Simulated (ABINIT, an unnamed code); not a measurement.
# HCl (Imm2): G0W0 with ABINIT, start to end, part 2 of 3

Aim: the G0W0 gap of HCl (Imm2) on LDA, step by step.

ABINIT 10.8.3; LDA and many-body steps on it, plane waves. Known limits of the many-body steps: not at the basis limit; coarse k mesh.

So far. Step 2 (Ground state): The gap is direct, at Γ.

### 3. Bands along the symmetry lines

Level of this step: DFT, LDA, plane waves, norm-conserving pseudopotentials (ABINIT).

Levels along a band path, at the cheap level, show where the edges lie and whether the meshes to come will hold them.

File run.abi:

```
acell 3*1.0 Angstrom
rprim 
  -2.125369000000 2.874181000000 2.171904000000
  2.125369000000 -2.874181000000 2.171904000000
  2.125369000000 2.874181000000 -2.171904000000
ntypat 2
znucl 1 17
natom 2
typat 1 2
xred 
  0.686524000000 0.686524000000 0.000000000000
  0.981476000000 0.981476000000 0.000000000000
pp_dirpath "pseudos"
pseudos "H.upf, Cl.upf"
ecut 31
iscf -2
irdden 1
kptopt 0
nkpt 92
kpt 
  0.00000000 0.00000000 0.00000000
  0.06250000 -0.06250000 0.06250000
  0.12500000 -0.12500000 0.12500000
  0.18750000 -0.18750000 0.18750000
  0.25000000 -0.25000000 0.25000000
  0.31250000 -0.31250000 0.31250000
  0.37500000 -0.37500000 0.37500000
  0.43750000 -0.43750000 0.43750000
  0.50000000 -0.50000000 0.50000000
  0.48583797 -0.48583797 0.51416203
  0.47167594 -0.47167594 0.52832406
  0.45751391 -0.45751391 0.54248609
  0.44335188 -0.44335188 0.55664812
  0.42918985 -0.42918985 0.57081015
  0.41502782 -0.41502782 0.58497218
  0.40086579 -0.40086579 0.59913421
  0.38670376 -0.38670376 0.61329624
  -0.38670376 0.38670376 0.38670376
  -0.33836579 0.33836579 0.33836579
  -0.29002782 0.29002782 0.29002782
  -0.24168985 0.24168985 0.24168985
  -0.19335188 0.19335188 0.19335188
  -0.14501391 0.14501391 0.14501391
  -0.09667594 0.09667594 0.09667594
  -0.04833797 0.04833797 0.04833797
  0.00000000 0.00000000 0.00000000
  0.04909445 0.04909445 -0.04909445
  0.09818889 0.09818889 -0.09818889
  0.14728334 0.14728334 -0.14728334
  0.19637778 0.19637778 -0.19637778
  0.24547222 0.24547222 -0.24547222
  0.29456667 0.29456667 -0.29456667
  0.34366112 0.34366112 -0.34366112
  0.39275556 0.39275556 -0.39275556
  0.60724444 -0.39275556 0.39275556
  0.59383889 -0.40616112 0.40616112
  0.58043333 -0.41956667 0.41956667
  0.56702778 -0.43297222 0.43297222
  0.55362222 -0.44637778 0.44637778
  0.54021666 -0.45978334 0.45978334
  0.52681111 -0.47318889 0.47318889
  0.51340555 -0.48659444 0.48659444
  0.50000000 -0.50000000 0.50000000
  0.00000000 0.00000000 0.00000000
  0.00000000 0.06250000 0.00000000
  0.00000000 0.12500000 0.00000000
  0.00000000 0.18750000 0.00000000
  0.00000000 0.25000000 0.00000000
  0.00000000 0.31250000 0.00000000
  0.00000000 0.37500000 0.00000000
  0.00000000 0.43750000 0.00000000
  0.00000000 0.50000000 0.00000000
  0.03125000 0.46875000 0.03125000
  0.06250000 0.43750000 0.06250000
  0.09375000 0.40625000 0.09375000
  0.12500000 0.37500000 0.12500000
  0.15625000 0.34375000 0.15625000
  0.18750000 0.31250000 0.18750000
  0.21875000 0.28125000 0.21875000
  0.25000000 0.25000000 0.25000000
  0.28125000 0.21875000 0.21875000
  0.31250000 0.18750000 0.18750000
  0.34375000 0.15625000 0.15625000
  0.37500000 0.12500000 0.12500000
  0.40625000 0.09375000 0.09375000
  0.43750000 0.06250000 0.06250000
  0.46875000 0.03125000 0.03125000
  0.50000000 0.00000000 0.00000000
  0.43750000 0.00000000 0.00000000
  0.37500000 0.00000000 0.00000000
  0.31250000 0.00000000 0.00000000
  0.25000000 0.00000000 0.00000000
  0.18750000 0.00000000 0.00000000
  0.12500000 0.00000000 0.00000000
  0.06250000 0.00000000 0.00000000
  0.00000000 0.00000000 0.00000000
  0.00000000 0.00000000 0.06250000
  0.00000000 0.00000000 0.12500000
  0.00000000 0.00000000 0.18750000
  0.00000000 0.00000000 0.25000000
  0.00000000 0.00000000 0.31250000
  0.00000000 0.00000000 0.37500000
  0.00000000 0.00000000 0.43750000
  0.00000000 0.00000000 0.50000000
  0.03125000 0.03125000 0.46875000
  0.06250000 0.06250000 0.43750000
  0.09375000 0.09375000 0.40625000
  0.12500000 0.12500000 0.37500000
  0.15625000 0.15625000 0.34375000
  0.18750000 0.18750000 0.31250000
  0.21875000 0.21875000 0.28125000
  0.25000000 0.25000000 0.25000000
istwfk *1
nband 11
nbdbuf 2
tolwfr 1e-08
nstep 40
prtwf 0
prtvol 0
indata_prefix "in"
outdata_prefix "out"
tmpdata_prefix "tmp"
```

On the command line:

```bash
$ OMP_NUM_THREADS=1 mpirun -n 4 abinit run.abi > log
```

Numbers of over 12 decimals in the logs are rounded to 6 here.

Log:

```text
.Version 10.8.3 of ABINIT. v10.8.2 released Aug 2026.

 Symmetries : space group Im m 2 (# 44); Bravais oI (body-center ortho.)
[... echo of the input left out ...]
== DATASET  1 ==================================================================
-   mpi_nproc: 4, omp_nthreads: 1 (-1 if OMP is not activated)

--- !DatasetInfo
iteration_state: {dtset: 1, }
dimensions: {natom: 2, nkpt: 92, mband: 11, nsppol: 1, nspinor: 1, nspden: 1, mpw: 2974, }
cutoff_energies: {ecut:  31.0, pawecutdg:  -1.0, }
electrons: {nelect:   8.00000000E+00, charge:   0.00000000E+00, occopt:   1.00000000E+00, tsmear:   1.00000000E-02, }

 Real(R)+Recip(G) space primitive vectors, cartesian coordinates (Bohr,Bohr^-1):
 R(1)= -4.0163653  5.4314149  4.1043037  G(1)=  0.0000000  0.0920570  0.1218233
 R(2)=  4.0163653 -5.4314149  4.1043037  G(2)=  0.1244907  0.0000000  0.1218233
 R(3)=  4.0163653  5.4314149 -4.1043037  G(3)=  0.1244907  0.0920570  0.0000000
 Unit cell volume ucvol=  3.5813410E+02 bohr^3
 Angles (23,13,12)=  1.18921441E+02  9.31896065E+01  1.17435492E+02 degrees

 getcut: wavevector=  0.0000  0.0000  0.0000  ngfft=  40  40  40
         ecut(hartree)=     31.000   => boxcut(ratio)=   2.01947

--- Pseudopotential description ------------------------------------------------
- H Generated using ONCVPSP code by D. R. Hamann
-  1.00000   1.00000  180309                  znucl, zion, pspdat
12 -1012 1 -1 1180                            pspcod,pspxc,lmax,lloc,mmax
     nproj     2     1     0
  pspatm : epsatm=    0.35439867
         --- l  ekb(1:nproj) -->
             0   -1.665338   -0.519510
             1   -0.275071
 pspatm: atomic psp has been read  and splines computed

- Cl Generated using ONCVPSP code by D. R. Hamann
- 17.00000   7.00000  180309                  znucl, zion, pspdat
12 -1012 2 -1 1016                            pspcod,pspxc,lmax,lloc,mmax
     nproj     2     2     2
  pspatm : epsatm=    8.88507506
         --- l  ekb(1:nproj) -->
             0    8.195043    0.715728
             1    3.854313    1.104197
[...]
pspatm: atomic psp has been read  and splines computed

--------------------------------------------------------------------------------

================================================================================
 prteigrs : about to open file out_EIG
 Non-SCF case, kpt    1 (  0.00000  0.00000  0.00000), residuals and eigenvalues=
  8.05E-09  2.20E-09  6.65E-09  2.01E-09  7.85E-09  1.99E-09  4.32E-09  5.83E-09
[...]
-6.5387E-01 -2.8836E-01 -1.5162E-01 -1.5128E-01  2.5265E-02  1.6353E-01
  2.7094E-01  3.0389E-01  3.3355E-01  3.7256E-01  4.0178E-01
 Non-SCF case, kpt    2 (  0.06250 -0.06250  0.06250), residuals and eigenvalues=
  2.19E-09  4.78E-09  4.32E-09  3.79E-09  3.51E-09  2.80E-09  6.41E-09  1.70E-09
[...]
-6.5361E-01 -2.8874E-01 -1.5377E-01 -1.5188E-01  2.8670E-02  1.6206E-01
[...]
5.97E-09  1.78E-09  1.63E-09  8.56E-09  7.33E-09  8.63E-09  9.05E-09  6.57E-09
[...]
-6.5288E-01 -2.8983E-01 -1.5939E-01 -1.5359E-01  3.7237E-02  1.5913E-01
  2.7752E-01  3.0730E-01  3.4130E-01  3.4148E-01  4.2212E-01
[...]
Non-SCF case, kpt   91 (  0.21875  0.21875  0.28125), residuals and eigenvalues=
[...]
-6.4694E-01 -3.1179E-01 -1.7746E-01 -1.6621E-01  1.6445E-01  1.7670E-01
  2.1848E-01  2.3809E-01  3.0505E-01  4.0751E-01  4.2815E-01
 Non-SCF case, kpt   92 (  0.25000  0.25000  0.25000), residuals and eigenvalues=
[...]
-6.4685E-01 -3.1251E-01 -1.7602E-01 -1.6751E-01  1.7389E-01  1.7539E-01
  2.1740E-01  2.3412E-01  3.0072E-01  4.0330E-01  4.2998E-01

--- !ResultsGS
iteration_state: {dtset: 1, }
comment   : Summary of ground state results
lattice_vectors:
- [ -4.0163653,   5.4314149,   4.1043037, ]
- [  4.0163653,  -5.4314149,   4.1043037, ]
- [  4.0163653,   5.4314149,  -4.1043037, ]
lattice_lengths: [   7.90422,    7.90422,    7.90422, ]
lattice_angles: [118.921,  93.190, 117.435, ] # degrees, (23, 13, 12)
lattice_volume:   3.5813410E+02
convergence: {deltae:  0.000E+00, res2:  0.000E+00, residm:  9.957E-09, diffor:  0.000E+00, }
etotal    :  -1.69982387E+01
entropy   :   0.00000000E+00
fermie    :  -1.51276788E-01
cartesian_stress_tensor: null
pressure_GPa: null
xred      :
- [  6.8652E-01,   6.8652E-01,   4.2883E-18,  H]
- [  9.8148E-01,   9.8148E-01,   3.5982E-17, Cl]
cartesian_forces: null
force_length_stats: {min: null, max: null, mean: null, }

 Integrated electronic density in atomic spheres:
 ------------------------------------------------
 Atom  Sphere_radius  Integrated_density
[...]
================================================================================

 ----iterations are completed or convergence reached----

 Mean square residual over all n,k,spin=   52.618E-10; max=  99.570E-10
 reduced coordinates (array xred) for    2 atoms
[...]
cartesian coordinates (angstrom) at end:
    1      0.000000    -0.000000     2.982128
    2      0.000000     0.000000     4.263343
 length scales=  1.889726125908  1.889726125908  1.889726125908 bohr
              =  1.000000000000  1.000000000000  1.000000000000 angstroms
 prteigrs : about to open file out_EIG
 Eigenvalues (hartree) for nkpt=  92  k points:
 kpt#   1, nband= 11, wtk=  1.00000, kpt=  0.0000  0.0000  0.0000 (reduced coord)
[...]
kpt#   2, nband= 11, wtk=  1.00000, kpt=  0.0625 -0.0625  0.0625 (reduced coord)
[...]
kpt#   3, nband= 11, wtk=  1.00000, kpt=  0.1250 -0.1250  0.1250 (reduced coord)
[...]
kpt#  91, nband= 11, wtk=  1.00000, kpt=  0.2188  0.2188  0.2813 (reduced coord)
  -0.64694   -0.31179   -0.17746   -0.16621    0.16445    0.17670    0.21848    0.23809
   0.30505    0.40751    0.42815
 kpt#  92, nband= 11, wtk=  1.00000, kpt=  0.2500  0.2500  0.2500 (reduced coord)
  -0.64685   -0.31251   -0.17602   -0.16751    0.17389    0.17539    0.21740    0.23412
   0.30072    0.40330    0.42998

== END DATASET(S) ==============================================================
================================================================================

 -outvars: echo values of variables after computation  --------
            nband          11
             nkpt          92
          spgroup          44
 [... the other variables as echoed above ...]

 Calculation completed.
```

This step gave:

- gap: 4.804 eV
- k of the valence top: 0, 0, 0
- k of the conduction bottom: 0, 0, 0
- least direct gap: 4.804 eV

The gap is 4.804 eV, as in the run before at this level.

The electronic bands at the labelled points (eV, zero at the top of the highest filled band; v1 is the highest filled band, c1 the lowest empty one):

```csv
point,v4,v3,v2,v1,c1,c2,c3,c4
Γ,-13.68,-3.73,-0.01,0.00,4.80,8.57,11.49,12.39
halfway,-13.58,-3.87,-0.62,-0.21,5.55,8.56,11.87,12.25
X,-13.49,-4.00,-1.01,-0.41,5.40,8.96,11.48,14.20
halfway,-13.49,-3.98,-0.98,-0.47,5.44,9.11,11.37,13.54
F0,-13.50,-3.95,-0.88,-0.61,5.57,9.39,11.11,12.81
jump to Σ0,-13.50,-3.95,-0.88,-0.61,5.57,9.39,11.11,12.81
halfway,-13.59,-3.79,-0.66,-0.30,5.70,8.87,10.81,12.00
Γ,-13.68,-3.73,-0.01,0.00,4.80,8.57,11.49,12.39
halfway,-13.56,-4.34,-0.30,-0.09,7.12,9.31,10.24,11.53
Λ0,-13.49,-4.20,-0.89,-0.35,6.25,9.27,10.94,12.17
jump to G0,-13.49,-4.20,-0.89,-0.35,6.25,9.27,10.94,12.17
halfway,-13.49,-4.06,-0.98,-0.39,5.62,9.04,11.32,13.46
X,-13.49,-4.00,-1.01,-0.41,5.40,8.96,11.48,14.20
jump to Γ,-13.68,-3.73,-0.01,0.00,4.80,8.57,11.49,12.39
halfway,-13.58,-4.08,-0.36,-0.20,6.38,8.86,10.20,11.39
R,-13.49,-4.40,-0.63,-0.38,7.96,8.99,9.35,11.09
halfway,-13.49,-4.39,-0.65,-0.41,8.35,8.90,9.65,10.86
W,-13.49,-4.39,-0.67,-0.44,8.85,8.89,10.03,10.49
halfway,-13.50,-4.43,-0.44,-0.42,8.71,8.91,9.58,10.76
S,-13.52,-4.47,-0.44,-0.15,8.08,8.72,10.24,11.18
halfway,-13.60,-4.11,-0.26,-0.07,6.19,8.61,10.97,11.84
Γ,-13.68,-3.73,-0.01,0.00,4.80,8.57,11.49,12.39
halfway,-13.61,-3.78,-0.62,-0.05,5.44,8.83,11.39,11.57
T,-13.55,-3.83,-1.12,-0.10,5.66,10.08,10.31,11.11
halfway,-13.52,-4.12,-0.96,-0.21,6.85,9.41,10.46,10.59
W,-13.49,-4.39,-0.67,-0.44,8.85,8.89,10.03,10.49
```

The electronic bands as a text plot (rows in eV, shown from -8.0 to 10.8 only; labels by their first letter):

```
   10.4 |          ++      +++++    ++     ++++++++        ++++++
    9.6 |        +++        ++++      ++++++ ++            + ++
    8.8 |+  +++++   ++++++++    +++++++++++++++++++++++++++    ++
    8.1 | ++                 ++         +++    +++
    7.3 |                   +  +      ++          +            +
    6.5 |                  +         +             +          +
    5.7 |  ++++++++++++         +++ +               +    +++++
    4.9 |++            ++++        +                 ++++
    4.1 |
    3.4 |
    2.6 |
    1.8 |
    1.0 |
    0.2 |***           *******     **            *************
   -0.6 | **************   ******** *****************   ***   ***
   -1.3 |      **                **                        ****
   -2.1 |
   -2.9 |
   -3.7 |******************      ****               **********
   -4.5 |                  ******    ***************          ***
   -5.3 |
   -6.0 |
   -6.8 |
   -7.6 |
         Γ     XF|Σ      Γ     Λ|X|Γ    R   W   S     Γ     T   W
```

### 4. Empty states on the mesh, 4×4×4 mesh, 170 bands

The sums over transitions need many empty states on a uniform mesh; this step solves for them.

File run.abi:

```
acell 3*1.0 Angstrom
rprim 
  -2.125369000000 2.874181000000 2.171904000000
  2.125369000000 -2.874181000000 2.171904000000
  2.125369000000 2.874181000000 -2.171904000000
ntypat 2
znucl 1 17
natom 2
typat 1 2
xred 
  0.686524000000 0.686524000000 0.000000000000
  0.981476000000 0.981476000000 0.000000000000
pp_dirpath "pseudos"
pseudos "H.upf, Cl.upf"
ecut 31
ngkpt 4 4 4
nshiftk 1
shiftk 0 0 0
kptopt 1
chksymbreak 0
irdden 1
istwfk *1
nband 170
prtvol 0
optdriver 6
gwr_task "HDIAGO"
paral_kgb 0
occopt 1
indata_prefix "in"
outdata_prefix "out"
tmpdata_prefix "tmp"
```

Log:

```text
[banner, memory and clock lines left out]
.Version 10.8.3 of ABINIT. v10.8.2 released Aug 2026.

 Symmetries : space group Im m 2 (# 44); Bravais oI (body-center ortho.)
[... echo of the input left out ...]
== DATASET  1 ==================================================================
-   mpi_nproc: 4, omp_nthreads: 1 (-1 if OMP is not activated)

--- !DatasetInfo
iteration_state: {dtset: 1, }
dimensions: {natom: 2, nkpt: 18, mband: 170, nsppol: 1, nspinor: 1, nspden: 1, mpw: 2970, }
cutoff_energies: {ecut:  31.0, pawecutdg:  -1.0, }
electrons: {nelect:   8.00000000E+00, charge:   0.00000000E+00, occopt:   1.00000000E+00, tsmear:   1.00000000E-02, }

.Using double precision arithmetic; gwpc =  8

- Reading GS density from: in_DEN

--- Pseudopotential description ------------------------------------------------
- H Generated using ONCVPSP code by D. R. Hamann
-  1.00000   1.00000  180309                  znucl, zion, pspdat
12 -1012 1 -1 1180                            pspcod,pspxc,lmax,lloc,mmax
     nproj     2     1     0
  pspatm : epsatm=    0.35439867
         --- l  ekb(1:nproj) -->
             0   -1.665338   -0.519510
             1   -0.275071
 pspatm: atomic psp has been read  and splines computed

- Cl Generated using ONCVPSP code by D. R. Hamann
- 17.00000   7.00000  180309                  znucl, zion, pspdat
12 -1012 2 -1 1016                            pspcod,pspxc,lmax,lloc,mmax
     nproj     2     2     2
  pspatm : epsatm=    8.88507506
         --- l  ekb(1:nproj) -->
             0    8.195043    0.715728
             1    3.854313    1.104197
             2   -2.920207   -0.831515
 pspatm: atomic psp has been read  and splines computed

   7.39157898E+01                                ecore*ucvol(ha*bohr**3)

 Total charge density [el/Bohr^3]
)     Maximum=    2.9317E-01  at reduced coord.    0.8500    0.8500    0.0000
)     Minimum=    2.9210E-04  at reduced coord.    0.4500    0.9500    0.5000
   Integrated=    8.0000E+00

 === KS gaps after direct diagonalization ===
 Direct band gap semiconductor
 Fundamental gap:     4.804 (eV)
   VBM:    -4.116 (eV) at k: [ 0.0000E+00,  0.0000E+00,  0.0000E+00]
   CBM:     0.687 (eV) at k: [ 0.0000E+00,  0.0000E+00,  0.0000E+00]
 Direct gap:         4.804 (eV) at k: [ 0.0000E+00,  0.0000E+00,  0.0000E+00]

== END DATASET(S) ==============================================================

 -outvars: echo values of variables after computation  --------
           etotal      0.0000000000E+00
            nband         170
             nkpt          18
          spgroup          44
 [... the other variables as echoed above ...]

 Calculation completed.
```

Numbers from this step:

- gap: 4.804 eV
- k of the valence top: 0, 0, 0
- k of the conduction bottom: 0, 0, 0
- least direct gap: 4.804 eV
- k points computed: 18
- lowest point of the top converged band, above the valence top: 115.3017 eV

On this mesh the gap is 4.804 eV.

### 5. Screening, 4×4×4 mesh, 162 bands, screening to 217.7 eV

The RPA dielectric matrix is built and inverted for each q.

This step: RPA screening on LDA, plane waves, norm-conserving pseudopotentials.

Changes to run.abi since step 4:

```diff
@@ -20,10 +20,11 @@
 chksymbreak 0
-irdden 1
 istwfk *1
-nband 170
-prtvol 0
-optdriver 6
-gwr_task "HDIAGO"
-paral_kgb 0
 occopt 1
+irdwfk 1
+optdriver 3
+nband 162
+ecuteps 8
+inclvkb 2
+awtr 1
+symchi 1
 indata_prefix "in"
```

Log:

```text
.Version 10.8.3 of ABINIT. v10.8.2 released Aug 2026.

 Symmetries : space group Im m 2 (# 44); Bravais oI (body-center ortho.)
[... echo of the input left out ...]
== DATASET  1 ==================================================================
-   mpi_nproc: 4, omp_nthreads: 1 (-1 if OMP is not activated)

--- !DatasetInfo
iteration_state: {dtset: 1, }
dimensions: {natom: 2, nkpt: 18, mband: 162, nsppol: 1, nspinor: 1, nspden: 1, mpw: 2970, }
cutoff_energies: {ecut:  31.0, pawecutdg:  -1.0, }
electrons: {nelect:   8.00000000E+00, charge:   0.00000000E+00, occopt:   1.00000000E+00, tsmear:   1.00000000E-02, }

 SCREENING: Calculation of the susceptibility and dielectric matrices

 Based on a program developped by R.W. Godby, V. Olevano, G. Onida, and L. Reining.
 Incorporated in ABINIT by V. Olevano, G.-M. Rignanese, and M. Torrent.
.Using double precision arithmetic ; gwpc =  8

[... cell and pseudopotentials left out ...]
--------------------------------------------------------------------------------

 ==== K-mesh for the wavefunctions ====
 Number of points in the irreducible wedge :    18
[... list of points left out ...]
 Together with  4 symmetry operations and time-reversal symmetry
 yields    64 points in the full Brillouin Zone.

 ==== Q-mesh for the screening function ====
 Number of points in the irreducible wedge :    18
[... list of points left out ...]
 Together with  4 symmetry operations and time-reversal symmetry
 yields    64 points in the full Brillouin Zone.

 setmesh: FFT mesh size selected  =    45x   45x   45
          total number of points  =        91125

 vcoul_init : cutoff-mode = AUXILIARY_FUNCTION
 q-points for optical limit:   1
     1)      0.000010    0.000020    0.000030

- screening: taking advantage of time-reversal symmetry
- Maximum band index for partially occupied states nbvw = 4
- Remaining bands to be divided among processors   nbcw = 158
- Number of bands treated by each node ~39

 Number of electrons calculated from density =    8.0000; Expected =    8.0000
 average of density, n =  0.022338
 r_s =    2.2027
 omega_plasma =   14.4171 [eV]

 calculating chi0 at frequencies [eV] :
  1    0.000000E+00    0.000000E+00
  2    0.000000E+00    1.441709E+01

--------------------------------------------------------------------------------
  q-point number  1        q = ( 0.000000, 0.000000, 0.000000) [r.l.u.]
--------------------------------------------------------------------------------
[... chi0 elements left out ...]
 For q-point:  0.000010 0.000020 0.000030
  dielectric constant =   1.7841
  dielectric constant without local fields =   2.1176

  Average fulfillment of the sum rule on Im[epsilon] for q-point    1 :     84.20  [%]
[... wings left out ...]
  q-point number  2        q = ( 0.250000, 0.000000, 0.000000) [r.l.u.]
--------------------------------------------------------------------------------
[... chi0 elements left out ...]
  Average fulfillment of the sum rule on Im[epsilon] for q-point    2 :     87.57  [%]

 [... 16 further q-points ...]
```

This step gave:

```yaml
eps_infinity_with_local_fields_on_this_mesh_along_the_program_s_q_direction: 1.784
the_same_without_local_fields: 2.118
plasma_frequency: 14.42 eV
plane_waves_in_the_screening_matrix: 371
```

Local fields lower ε∞ by 16 %. On a Γ-centred mesh this coarse the value itself is usually too large, while a short band sum pulls it down.

[end of part 2 of 3]

[Paths, hosts, dates, memory and timing lines, banners, echoed tables and standing remarks are left out of the program output.]

[Logs are printed without paths, hosts, clocks, repeated set-up lines and the standing remarks that a program may print on its own settings, such as how far it seeks lower states.]

[Runs of the session that timed out or met a known fault of the program may be left out.]

[Hosts, paths, dates, database ids (printed as entryN), source tags and the programs' standing remarks are cut or masked in the printed files.]

[G0W0 gaps are taken among the corrected bands and points alone; a level outside them can change the order at an edge.]

[Where the unnamed code stands beside ABINIT at settings called matched, ABINIT's density can come from a denser mesh and the files from another edition; pairs whose starting gaps differed by over 0.03 eV were left out, so agreement reads better than it is.]
